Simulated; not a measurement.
# MgO (Fm-3m):Mg_i (8-fold void), thermodynamic levels from a 54-atom cell, part 2 of 2

Charge states of Mg_i (8-fold void) in MgO (Fm-3m), set against the band edges. Model: a cell of 54 host atoms with 1 Mg put in.

Place-levels on r2SCAN runs: charge-transition levels and formation energies with image-charge correction and potential alignment at the atomic sites.

So far. Step 3 (place-levels, r2SCAN): The host's formation energy from the elements is -2.971 eV per atom; it sets how far the chemical potentials can move.

## 3. place-levels, r2SCAN (continued)

Limit set by the element alone; other compounds of these elements are not counted. Chemical potentials from the elements' reference states: O 0.00 eV, Mg -5.94 eV. Formation energy by charge state (O-rich; gap 5.68 eV):

```
charge  at valence top (eV)  at conduction bottom (eV)  correction included (eV)
    +2                 7.31                      18.68                      1.77
    +1                12.99                      18.68                      0.66
     0                18.69                      18.69                     -0.48
    −1                24.38                      18.69                     -1.27
```

| Fermi level (eV) | lowest formation energy (eV) |
| --- | --- |
| 0.00 | 7.31 |
| 0.52 | 8.35 |
| 1.03 | 9.38 |
| 1.55 | 10.41 |
| 2.07 | 11.44 |
| 2.58 | 12.48 |
| 3.10 | 13.52 |
| 3.62 | 14.55 |
| 4.14 | 15.58 |
| 4.65 | 16.62 |
| 5.17 | 17.65 |
| 5.68 | 18.68 |

## 4. Effect of the sampling

The relaxations' own energies give the levels at their sampling, for comparison.

levels.relax_mesh.yaml

```yaml
host:
  run: host.relax.run
states: [qm1_M1.relax.run, q0.relax.run, qp1_M1.relax.run, qp2.relax.run]
chemical_potentials:
  Mg:
    energy: -1926.408907
    dataset: "<sha256 of the dataset>"
```

On the command line:

```
dft place-levels levels.relax_mesh.yaml -- --threads 4 --pin off --max-ram 7536MiB
```

Output:

```text
(+2/+1) 5.079 eV above the valence edge, 0.586 eV under the conduction edge
(+1/0) 5.490 eV above the valence edge, 0.176 eV under the conduction edge
[...]
formation energy of charge +2: +1.413 eV with the Fermi level at the valence edge
formation energy of charge +1: +6.492 eV with the Fermi level at the valence edge
formation energy of charge 0: +11.982 eV with the Fermi level at the valence edge
formation energy of charge -1: +17.647 eV with the Fermi level at the valence edge
  edges by r2scan, gap 5.666 eV; the host is sampled to repeats of 8.92 Å
[... the lines on each state left out ...]
```

The job ended after 0.11 s (4 threads of Arm Neoverse V2, shared host).

Levels between neighbouring charges, in eV above the valence top:

```
                        gap (eV)  (+2/+1)  (+1/0)  (0/−1)
one point at (¼, ¼, ¼)      5.67     5.08    5.49    5.67
  a 2×2×2 shifted mesh      5.68     5.68    5.70    5.68
```

Going from one point at (¼, ¼, ¼) to a 2×2×2 shifted mesh moves the levels that carry no band-filling term by up to 0.60 eV and formation energies against the elements by up to 0.79 eV; band-filling terms, which differ between samplings, are in these energies.

## 5. What a wrong or other choice does

The levels are placed again with one choice changed, to see how much they rest on it.

levels.try0.yaml is levels.point.yaml with these lines changed:

```diff
-static_epsilon: 10.09
+static_epsilon: 3.23
```

On the command line:

```
dft place-levels levels.try0.yaml -- --threads 4 --pin off --max-ram 7536MiB
```

Output:

```text
(+2/+1) 4.573 eV above the valence edge, 1.112 eV under the conduction edge
[...]
formation energy of charge +2: +2.846 eV with the Fermi level at the valence edge
formation energy of charge +1: +7.419 eV with the Fermi level at the valence edge
formation energy of charge 0: +13.126 eV with the Fermi level at the valence edge
formation energy of charge -1: +18.811 eV with the Fermi level at the valence edge
vertical -1 to 0: no energy, since no alignment is typed
vertical +1 to 0: no energy, since no alignment is typed
vertical +2 to 0: no energy, since no alignment is typed
  edges by r2scan, gap 5.684 eV; the host is sampled to repeats of 17.84 Å
[... the lines on each state left out ...]
```

The job ended after 0.37 s (4 threads of Arm Neoverse V2, shared host).

The change: the electronic dielectric constant for relaxed ions.

Levels in eV above the valence top; the changed ones are not the defect's:

```
           gap (eV)  (+2/+1)  (+1/0)  (0/−1)
  changed      5.68     4.57    5.71    5.68
as set up      5.68     5.68    5.70    5.68
```

The largest shift is 1.11 eV, band-filling terms included.

## 6. Outcome

```
gap of the host                                                          : 5.68 eV (r2SCAN)
level (plus 2/plus 1)                                                    : 5.68 eV above the valence top, at the conduction bottom
level (plus 1/0)                                                         : 5.70 eV above the valence top, past the conduction bottom, not a change between lowest states (6.17 eV above the valence top without the band-filling term)
level (0/minus 1)                                                        : 5.68 eV above the valence top, at the conduction bottom, not a change between lowest states (6.35 eV above the valence top without the band-filling term)
lowest of the charges placed, just above the valence top (0.02 eV)       : +2
lowest of the charges placed, just below the conduction bottom (0.02 eV) : +2
lowest formation energy at mid-gap of the charges run, Mg-rich           : 7.05 eV
lowest formation energy at mid-gap of the charges run, O-rich            : 13.00 eV
standing of these levels                                                 : doubtful, see below
```

In words: Of the charges placed (−1, 0, +1 and +2), +2 is the lowest from 0.02 eV above the valence top to 0.02 eV below the conduction bottom, a gap of 5.68 eV. A neutral run at a charged structure lies 0.40 eV below the neutral state placed. Unless it holds a band carrier, charge 0 isn't at its lowest here, and with that energy the steps would read (+1/0) 5.30 eV and (0/−1) 6.08 eV, which can change which charges are lowest. (+2/+1) lies 0.00 eV from a band edge, less than the doubt on such levels. Charges above +2 were not placed, so these runs say nothing of levels that involve them. States placed: +2 at 0 μB; +1 at 1 μB; 0 at 0 μB; −1 at 1 μB. Other spin states or structures, where not listed, weren't placed. The program finds carriers beyond a band edge of the host and adds a band-filling term at charge −1 (-1.14 eV) and 0 (-0.48 eV); steps to such a charge show no bound level, and a defect level inside a band would be read the same way. Corrections reach 1.8 eV, so the cell is small for these charges and their levels are rough. Going from one point at (¼, ¼, ¼) to a 2×2×2 shifted mesh moves the levels that carry no band-filling term by up to 0.60 eV and formation energies against the elements by up to 0.79 eV; band-filling terms, which differ between samplings, are in these energies. The program doubts the alignment of potentials for at least one state, a sign that the cell is small. Keep in mind: the images are only 8.9 Å apart; r2SCAN makes the gap too small and tends to spread out bound carriers; where a gas molecule sets a chemical potential or the host's formation energy, its binding is uncorrected; force components of up to 0.53 eV/Å remain in a run at the final settings.

Comparison with the measured values:

| quantity | measured | r2SCAN |
| --- | --- | --- |
| band gap (least gap of the host) (eV) | 7.83 | 5.68 (-2.15 eV) |

Measured values from arxiv:0908.1581 (2009).

**Verdict.** The band gap is off by -2.15 eV: a clear miss. Local and semilocal functionals usually give gaps below the measured ones. Zero-point and thermal motion shift the measured gap.

[Logs are printed without paths, hosts, clocks, repeated set-up lines and the standing remarks that a program may print on its own settings, such as how far it seeks lower states.]

[Hosts, paths, dates, database ids (printed as entryN), source tags and the programs' standing remarks are cut or masked in the printed files.]

[Where a table of states has a column of steps, it counts the stored structures, which are thinned; the runs took as many ionic steps or more.]

[A defect's name tells the site on which it was built; relaxed atoms can leave that site.]

[For some hosts the program warned that the k-mesh of the response run may be too coarse for force constants and the static dielectric constant; such warnings are not shown here.]
